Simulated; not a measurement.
**Moving the knobs of a GW run on HfSiO4 (Hafnon)**

Aim: change settings of a G0W0 run on HfSiO4 (Hafnon) and see what moves.

Program: an electronic-structure code. Level of theory: G0W0 on PBE, plane waves, PAW; PAW set soft_1. Results are calculated unless marked as measured.

In doubt: masses and optical values from hybrid runs of this build are listed as unsure (step 3), which bears on the screening that GW takes from such a start.

### Step 1. Starting point

Symmetry: I4_1/amd, No. 141, tetragonal system. The conventional cell has a = 6.572 Å, b = 6.572 Å, c = 5.963 Å, α = 90.00°, β = 90.00°, γ = 90.00°. Hf has 8 O at 2.11 to 2.26 Å nearest. Nearest to Si lie 4 O at 1.62 Å. Nearest to O lie 1 Si at 1.62 Å and 2 Hf at 2.11 to 2.26 Å. Farther neighbours and most contacts between anions are not listed.

The cell and positions come from the Crystallography Open Database and are kept as given unless a step says otherwise. Spin-orbit coupling is left out unless a step names it.

### Step 2. The base run: 4×4×4 mesh, 328 empty bands, screening to 108 eV, PAW set soft_1 files

Now the one-shot GW correction: screening in the RPA, then the self-energy of the levels asked for. This step takes PAW set soft_1 files.

input.yaml

```yaml
crystal:
  lattice:
    - [-3.28625, 3.28625, 2.9816]
    - [3.28625, -3.28625, 2.9816]
    - [3.28625, 3.28625, -2.9816]
  atoms:
    - { symbol: Hf, position: [0.75, 0.25, 0.5] }
    - { symbol: Hf, position: [0.0, 0.0, 0.0] }
    - { symbol: Si, position: [0.25, 0.75, 0.5] }
    - { symbol: Si, position: [0.5, 0.5, 0.0] }
    - { symbol: O, position: [0.1353, 0.3198, 0.8155] }
    - { symbol: O, position: [0.0698, 0.7543, 0.6845] }
    - { symbol: O, position: [0.5043, 0.3198, 0.1845] }
    - { symbol: O, position: [0.0698, 0.3853, 0.3155] }
    - { symbol: O, position: [0.6147, 0.9302, 0.6845] }
    - { symbol: O, position: [0.6802, 0.8647, 0.1845] }
    - { symbol: O, position: [0.2457, 0.9302, 0.3155] }
    - { symbol: O, position: [0.6802, 0.4957, 0.8155] }
kpoints:
  mp_grid: { grid: [4, 4, 4] }
hamiltonian:
  xc: pbe
  pseudopotentials: { kind: paw, paw: { folder: soft_1 } }
scf:
  occupations: { method: fixed }
gw:
  n_empty_bands: 328
  ecut_chi: 108
  qp_bands: [v4, c4]
  qp_kpoints: band_edges
  screening: { model: contour_deformation }
```

Started as:

```
$ dft run input.yaml --threads 4 --pin off --max-ram 138240MiB --backend cuda --events-out ev --progress --plain --runs-dir out --devices 1 --max-vram 26GiB
```

Numbers of over 12 decimals in the logs are rounded to 6 here.

The program printed:

```text
GPUs: using 1 of 1 available (devices: 1).
Engine: dft, x86_64-unknown-linux-gnu
Pseudopotentials: kind: paw
Pseudopotential: Hf, paw, valence charge 26, recommended cutoff 420 eV (normal), soft_1/Hf.paw
Pseudopotential: Si, paw, valence charge 4, recommended cutoff 420 eV (normal), soft_1/Si.paw
Pseudopotential: O, paw, valence charge 6, recommended cutoff 420 eV (normal), soft_1/O.paw
Functional definition: PBE
  parameter kappa = 0.804
  parameter beta = 0.066725
  exchange = pbe_x(kappa = kappa, mu = beta*pi^2/3)
  correlation = pbe_c(beta = beta)
device memory: the entry about to start is reckoned to put 4.3 GiB on a device that reports 47.6 GiB free (of which the cap on the GPU budget leaves the run 26.0 GiB)
GPU FFT provider: cuFFT
GPU libraries: cuBLAS 13.8.2, cuFFT 12.4.0, cuSOLVER 12.3.4
Crystal: 12 atoms, lattice volume = 128.798 Å³
Basis set: ecut = 420 eV, 2513 PW (Γ)
Bands: 66, of which v1, the nominal top of the filled ones, is band 54 counted from 1 (53 counted from 0)
Symmetry: 16 space group operations
Space group: I41/amd (ITA 141), of the structure as read, at distance tolerance 5.1e-5 Å
k-points: 13 of 64
Non-local potential: Hf, projectors of the file, l = 0: 3, l = 1: 2, l = 2: 2, l = 3: 3
Non-local potential: Si, projectors of the file, l = 0: 2, l = 1: 2, l = 2: 1
Non-local potential: O, projectors of the file, l = 0: 2, l = 1: 2, l = 2: 1
PAW form: soft (Blöchl's): semilocal exchange-correlation on the pseudo side does not see the compensation charge
PAW one-centre angular grid: Hf, 590 points (default); XC on 64 Gauss nodes
PAW one-centre angular grid: Si, 110 points (default); XC on 64 Gauss nodes
PAW one-centre angular grid: O, 110 points (default); XC on 64 Gauss nodes
Initial density: superposition of atomic densities (chi_scale 0.1, normalization cell, long waves kept (reshape's long-wave potential 0.03 eV rms))
Initial wavefunctions: pseudopotential atomic-orbital guess
GPU buffer pool allocated for 64000 grid points (all kernels)
GPU transforms: local potential and band sums: pruned to the plane-wave sphere, on 40×40×40
Functional: x = pbe(κ = 0.804, μ = 0.219515), c = pbe(β = 0.066725)
SCF iter   1: F=—  HF=-37280.946679 eV  |F-HF|=—  |Δ(HF+E_count)|=         —  Δρ=1.11e-1  dr2=2.33e1  ethr=3.10e-3  ⟨swp⟩=5.0  Hψ=3021  notcnv=0  defer=119
preconditioner: auto → Resta (q_TF=auto, 2.649 Å⁻¹)  ε∞=4.8  [insulator: Δε(μ)=3.444 eV  Ē_g=16.031 eV  n_scr=42 (ndim 8)  ℏωp=31.4 eV  f_vac=0.000  ε∞_Penn≈4.8]
SCF iter   2: F=—  HF=-37274.931844 eV  |F-HF|=—  |Δ(HF+E_count)|=    6.01e0  Δρ=5.10e-2  dr2=4.51e0  ethr=3.10e-3  ⟨swp⟩=3.0  Hψ=1817  notcnv=0  defer=123
[...]
E_xc         = -1223.114673
  E_vxc        = -1342.095228  (∫ρ·V_xc dr)
  E_paw        = -17729.666712  (= ΣΔE_a)
  E_vpaw       = -481.397773  (= ΣTr[D̂ρ^β])
  E_aug_tail   = 0.006530  (compensation charges beyond the density's cutoff)
  E_ewald      = -11311.411650
  E_smearing   = -0.000000  (= −TS)
  E_closure    = -0.000000  (closes the sum)
  Σ components = -37273.374948   (vs F -37273.374948, Δ=0.00e0)
--- Band table (eV; the first three rows and the last of 13) ---
  k-point 0: bands = [... 50 lower, 8.8815, 8.8815, 8.8968, 9.4424, 15.2888, 15.5598, 15.7007, 15.7424, ... 8 higher]
  k-point 1: bands = [... 50 lower, 8.6097, 8.7360, 8.8812, 9.2003, 15.0981, 15.1530, 15.6623, 15.7288, ... 8 higher]
  k-point 2: bands = [... 50 lower, 8.5345, 8.5345, 8.8578, 8.8578, 14.9145, 14.9145, 16.0285, 16.0285, ... 8 higher]
  k-point 12: bands = [... 50 lower, 8.3619, 8.3619, 8.5819, 8.5819, 15.7490, 15.7490, 16.1382, 16.1382, ... 8 higher]
--- G₀W₀: contour deformation, 6 samples at zero and on the imaginary axis and 2 off it, 64 q-points, 328 empty bands' worth ---
  eigenvalues of the whole cell's RPA ε∞ on this k-mesh (on a slab, of 1 + 4πα/V) = 3.6965, 3.6965, 3.9042; static W/v taken at q = 0 is 0.265581
  bands read: the sum over 382 bands ends inside a degenerate multiplet in 2 slots, whose members it reads at an even weight; the widest, k=0: bands 382 to 383 (counted from 1) at 1/2 each
  gw.qp_kpoints: band_edges: 12 of 13 stored k-points solved, in 1 pass; an edge of the gap read off the rows below is read off those points alone
    valence top: of the k-points left out ik 12 came nearest to being solved in a further pass, in band 54 (counted from 1, as in the quasiparticle table): it holds the edge there only if its correction is more favourable than any solved in that band by at least 0.828 eV; those differ by 0.125 eV
    conduction bottom: of the k-points left out ik 12 came nearest to being solved in a further pass, in band 57 (counted from 1, as in the quasiparticle table): it holds the edge there only if its correction is more favourable than any solved in that band by at least 1.027 eV; those differ by 0.444 eV
    ik  band        ε_KS         Σx   Σc(E_QP)       V_xc       Z   E_QP_lin       E_QP  E_QP is
     0    51      8.8815   -26.9861     4.5981   -21.5041  0.7857     7.9901     7.9976  root
     0    52      8.8815   -26.9861     4.5981   -21.5041  0.7857     7.9901     7.9976  root
     0    53      8.8968   -26.3592     4.8645   -20.5255  0.7761     7.9172     7.9277  root
     0    54      9.4424   -26.6162     4.7828   -20.9482  0.7789     8.5491     8.5572  root
     0    55     15.2888   -11.9095    -5.0097   -18.1549  0.8140    16.5402    16.5245  root
     0    56     15.5598   -12.2088    -4.7131   -18.1749  0.8120    16.8286    16.8128  root
     0    57     15.7007    -9.2791    -4.1352   -14.3323  0.8400    16.6242    16.6187  root
     0    58     15.7424   -12.6111    -4.7972   -18.6868  0.8203    17.0357    17.0209  root
[...]
11    55     15.3171   -11.9958    -4.6359   -17.8378  0.8160    16.5368    16.5231  root
    11    56     15.3171   -11.9958    -4.6359   -17.8378  0.8160    16.5368    16.5231  root
    11    57     16.1319   -12.3724    -4.8867   -18.5535  0.8185    17.4422    17.4263  root
    11    58     16.1319   -12.3724    -4.8867   -18.5535  0.8185    17.4422    17.4263  root
[key lines of the parts left out:]
SCF converged after 10 iterations
Free energy (F): -37273.374948 eV
Fermi energy:    9.442400 eV
```

The job ended after 27 s (1 × NVIDIA H100 80GB HBM3 (shared by 3 runs) with 4 threads of AMD EPYC 7R13 (Zen 3), shared host; peak memory 1.6 GiB).

This step gave:

| Item | Value |
| --- | --- |
| bands summed | 382 |
| RPA ε∞ on this mesh (eigenvalues) | 3.697, 3.697, 3.904 |
| plane waves in the screening matrix | 345 |
| q-points in the mesh | 64 |
| G0W0 gap on the mesh | 7.472 eV |
| k of the valence top | 0, 0, 0 |
| k of the conduction bottom | 0, 0, -0.5 |
| starting gap on the mesh | 5.472 eV |
| Z at the valence top | 0.7789 |
| Z at the conduction bottom | 0.8236 |
| least direct G0W0 gap on the computed points | 7.966 eV |

The gap on the mesh goes from 5.47 eV to 7.47 eV, a correction of +2.00 eV. Between the two edge states, bare exchange in place of the xc potential would open the gap by 11.43 eV, and correlation takes back 9.43 eV.

### Step 3. Variant: starting point

This step: G0W0 on r2SCANh, plane waves, PAW; PAW set soft_1.

Changes to input.yaml since step 2:

```diff
@@ -21,3 +21,3 @@
 hamiltonian:
-  xc: pbe
+  xc: r2scanh
   pseudopotentials: { kind: paw, paw: { folder: soft_1 } }
@@ -26,4 +26,4 @@
 gw:
-  n_empty_bands: 328
-  ecut_chi: 108
+  n_empty_bands: 292
+  ecut_chi: 100
   qp_bands: [v4, c4]
```

The program printed:

```text
GPUs: using 1 of 1 available (devices: 1).
[...]
davidson cushion auto → on  (no smearing: the cushion is to keep the highest requested band from converging to the state above it; pin scf.eigensolver.cushion to override)
[...]
GPU FFT provider: cuFFT
GPU libraries: cuBLAS 13.8.2, cuFFT 12.4.0, cuSOLVER 12.3.4
Crystal: 12 atoms, lattice volume = 128.798 Å³
Basis set: ecut = 500 eV, 3231 PW (Γ), exchange–correlation on 180×180×180 points (64 copies of the dense FFT grid, shifted against one another)
Bands: 66, of which v1, the nominal top of the filled ones, is band 54 counted from 1 (53 counted from 0)
[... 1 set-up line as in the run before ...]
[...]
k-points: 13 of 64
[...]
GPU buffer pool allocated for 91125 grid points (all kernels)
[...]
iter 1 solved again at ethr=2.04e-2 eV; its pass at ethr=1.00e-1 eV (dr2=2.20e1 eV) is discarded
[...]
SCF iter   6: F=-37314.996283 eV  HF=-37314.996250 eV  |F-HF|=3.28e-5  |Δ(HF+E_count)|=   5.74e-4  Δρ=4.70e-4  dr2=1.28e-4  dr2_τ=3.83e-5  ethr=1.11e-7  ⟨swp⟩=5.0  Hψ=4885  notcnv=0
SCF 1 stopped early in 6 iterations: F = -37314.996283 eV  dr2 = 1.28e-4
[...]
GPU FFT provider: cuFFT
GPU libraries: cuBLAS 13.8.2, cuFFT 12.4.0, cuSOLVER 12.3.4
[...]
GPU buffer pool allocated for 91125 grid points (all kernels)
[...]
Frozen-core exchange: fock
[...]
Internal energy: -37310.262892 eV  (E = F + TS)
E sigma→0 (E₀):  -37310.262892 eV
Fermi energy:    8.419305 eV
[...]
--- Band table (eV; the first three rows and the last of 13) ---
  k-point 0: bands = [... 50 lower, 7.8379, 7.8621, 7.8621, 8.4193, 15.8075, 16.0751, 16.2657, 16.2657, ... 2 higher]
  k-point 1: bands = [... 50 lower, 7.5812, 7.7205, 7.8348, 8.1672, 15.6133, 15.6640, 16.1965, 16.2563, ... 2 higher]
  k-point 2: bands = [... 50 lower, 7.4837, 7.4837, 7.8108, 7.8108, 15.4233, 15.4233, 16.5734, 16.5734, ... 2 higher]
  k-point 12: bands = [... 50 lower, 7.2987, 7.2987, 7.5443, 7.5443, 16.2641, 16.2641, 16.7126, 16.7126, ... 2 higher]
  guard bands above this table: 6 of the run's 66 bands. The solve was not asked for them (output.publish_guard_bands: true or output.eigenvalues: true publishes all)
[...]
0    51      7.8379   -26.3614     4.4517   -21.6433  0.8056     7.5710     7.5716  root
     0    52      7.8621   -27.0338     4.2511   -22.5904  0.8131     7.6696     7.6699  root
     0    53      7.8621   -27.0338     4.2511   -22.5904  0.8131     7.6696     7.6699  root
     0    54      8.4193   -26.6219     4.3944   -22.0359  0.8078     8.2274     8.2278  root
     0    55     15.8075   -11.7706    -4.7040   -17.5428  0.8384    16.8842    16.8757  root
     0    56     16.0751   -11.9984    -4.4317   -17.5262  0.8374    17.1799    17.1712  root
     0    57     16.2657   -12.4956    -4.5024   -18.0987  0.8433    17.3745    17.3664  root
     0    58     16.2657   -12.4956    -4.5024   -18.0987  0.8433    17.3745    17.3664  root
[...]
11    55     15.8265   -11.7639    -4.3824   -17.1929  0.8405    16.8807    16.8731  root
    11    56     15.8265   -11.7639    -4.3824   -17.1929  0.8405    16.8807    16.8731  root
    11    57     16.6772   -12.3594    -4.5778   -18.0497  0.8415    17.7984    17.7897  root
    11    58     16.6772   -12.3594    -4.5778   -18.0497  0.8415    17.7984    17.7897  root
[key lines of the parts left out:]
Free energy (F): -37310.262892 eV
```

Run time: 64 s. Hardware: 1 × NVIDIA H100 80GB HBM3 (shared by 3 runs) with 4 threads; peak memory 2.5 GiB.

The G0W0 gap on the mesh is 8.143 eV.

Against the base:

| setting | base | variant |
| --- | --- | --- |
| start | PBE | r2SCANh |
| empty bands | 328 | 292 |
| screening cutoff (eV) | 108 | 100 |

| quantity | variant | base |
| --- | --- | --- |
| starting gap on the mesh | 6.998 | 5.472 |
| G0W0 gap on the mesh | 8.143 | 7.472 |
| least direct G0W0 gap on the computed points | 8.636 | 7.966 |
| Z at the valence top | 0.808 | 0.779 |
| Z at the conduction bottom | 0.846 | 0.824 |

### Step 4. Variant: norm-conserving files, smooth pair densities

This step: G0W0 on PBE, plane waves, norm-conserving pseudopotentials.

Changes to input.yaml since step 3:

```diff
@@ -21,4 +21,4 @@
 hamiltonian:
-  xc: r2scanh
-  pseudopotentials: { kind: paw, paw: { folder: soft_1 } }
+  xc: pbe
+  pseudopotentials: { kind: nc }
 scf:
@@ -26,4 +26,4 @@
 gw:
-  n_empty_bands: 292
-  ecut_chi: 100
+  n_empty_bands: 209
+  ecut_chi: 80
   qp_bands: [v4, c4]
@@ -31 +31,2 @@
   screening: { model: contour_deformation }
+  pair_densities: pseudo
```

The program printed:

```text
GPUs: using 1 of 1 available (devices: 1).
[...]
GPU FFT provider: cuFFT
GPU libraries: cuBLAS 13.8.2, cuFFT 12.4.0, cuSOLVER 12.3.4
Crystal: 12 atoms, lattice volume = 128.798 Å³
Basis set: ecut = 1240 eV, 12785 PW (Γ)
Bands: 52, of which v1, the nominal top of the filled ones, is band 40 counted from 1 (39 counted from 0)
[... 1 set-up line as in the run before ...]
[...]
k-points: 13 of 64
[...]
GPU buffer pool allocated for 262144 grid points (all kernels)
[...]
SCF iter   1: F=—  HF=-7035.794955 eV  |F-HF|=—  |Δ(HF+E_count)|=         —  Δρ=9.67e-2  dr2=1.21e1  ethr=3.10e-3  ⟨swp⟩=5.2  Hψ=3022  notcnv=0  defer=125
[...]
SCF iter   8: F=-7032.292850 eV  HF=-7032.292850 eV  |F-HF|=3.19e-8  |Δ(HF+E_count)|=   6.85e-7  Δρ=5.26e-6  dr2=3.14e-8  ethr=1.25e-10  ⟨swp⟩=15.3  Hψ=3918  notcnv=0
SCF 1 converged in 8 iterations: F = -7032.292850 eV  dr2 = 3.14e-8
[...]
G₀W₀ screening: q 1/13
[... further progress lines ...]
[...]
SCF converged after 8 iterations
Free energy (F): -7032.292850 eV
[...]
Internal energy: -7032.292850 eV  (E = F + TS)
E sigma→0 (E₀):  -7032.292850 eV
Fermi energy:    8.229962 eV
[...]
--- Band table (eV; the first three rows and the last of 13) ---
  k-point 0: bands = [... 36 lower, 7.6464, 7.6464, 7.6780, 8.2300, 14.0709, 14.3384, 14.4892, 14.5195, ... 8 higher]
  k-point 1: bands = [... 36 lower, 7.3837, 7.5064, 7.6553, 7.9851, 13.8777, 13.9291, 14.4371, 14.5042, ... 8 higher]
  k-point 2: bands = [... 36 lower, 7.3089, 7.3089, 7.6338, 7.6338, 13.6910, 13.6910, 14.8014, 14.8014, ... 8 higher]
  k-point 12: bands = [... 36 lower, 7.1311, 7.1311, 7.3533, 7.3533, 14.5305, 14.5305, 14.9083, 14.9083, ... 8 higher]
[...]
0    37      7.6464   -25.8207     4.7318   -20.4204  0.7879     6.9736     6.9779  root
     0    38      7.6464   -25.8207     4.7318   -20.4204  0.7879     6.9736     6.9779  root
     0    39      7.6780   -25.5242     4.9632   -19.7744  0.7790     6.8847     6.8915  root
     0    40      8.2300   -25.8681     4.9039   -20.2787  0.7819     7.5398     7.5446  root
     0    41     14.0709    -8.2022    -5.0276   -14.7733  0.8162    15.6398    15.6144  root
     0    42     14.3384    -8.9988    -4.6979   -15.2462  0.8144    15.9128    15.8879  root
     0    43     14.4892    -7.8506    -4.0592   -12.7009  0.8410    15.2844    15.2803  root
     0    44     14.5195    -8.8690    -4.8030   -15.2344  0.8226    16.1049    16.0818  root
[...]
12    41     14.5305    -9.7517    -4.6864   -16.0700  0.8089    16.1916    16.1625  root
    12    42     14.5305    -9.7517    -4.6864   -16.0700  0.8089    16.1916    16.1625  root
    12    43     14.9083    -9.1020    -4.5838   -15.1699  0.8283    16.4111    16.3924  root
    12    44     14.9083    -9.1020    -4.5838   -15.1699  0.8283    16.4111    16.3924  root
```

Elapsed: 33 s, on 1 × NVIDIA H100 80GB HBM3 (shared by 3 runs) with 4 threads; peak memory 2 GiB; 50 s of CPU time.

The G0W0 gap on the mesh is 7.504 eV.

Against the base:

| setting | base | variant |
| --- | --- | --- |
| files | PAW set soft_1 | norm-conserving |
| empty bands | 328 | 209 |
| screening cutoff (eV) | 108 | 80 |
| pair densities | - | pseudo |

| quantity | variant | base |
| --- | --- | --- |
| starting gap on the mesh | 5.461 | 5.472 |
| G0W0 gap on the mesh | 7.504 | 7.472 |
| least direct G0W0 gap on the computed points | 7.736 | 7.966 |
| Z at the valence top | 0.782 | 0.779 |
| Z at the conduction bottom | 0.825 | 0.824 |

### Step 5. Summary of results

```
base                                         : 7.47 eV, 27 s
starting point                               : 8.14 eV, 64 s
norm-conserving files, smooth pair densities : 7.50 eV, 33 s
```

Starting point: the gap moves by +0.67 eV and the time by a factor of 2.4 (the plane-wave cutoff goes from 420 to 500 eV). The variant differs from the base in start, empty bands and screening cutoff together, so the change can't be laid to one of them. Norm-conserving files, smooth pair densities: the gap moves by +0.03 eV (the plane-wave cutoff goes from 420 to 1240 eV). The variant differs from the base in files, empty bands, screening cutoff and pair densities together, so the change can't be laid to one of them. All runs here use a coarse mesh and modest cutoffs; they test settings and are not final values. The many-body steps are scalar-relativistic: spin-orbit coupling is not in them.

[Paths, hosts, dates, memory and timing lines, banners, echoed tables and standing remarks are left out of the program output.]

[Logs are printed without paths, hosts, clocks, repeated set-up lines and the standing remarks that a program may print on its own settings, such as how far it seeks lower states.]

[Runs of the session that timed out or met a known fault of the program may be left out.]

[Cells called generated may have been cut or substituted from an entry of the Crystallography Open Database or the Materials Project.]

[Hosts, paths, dates, database ids (printed as entryN), source tags and the programs' standing remarks are cut or masked in the printed files.]
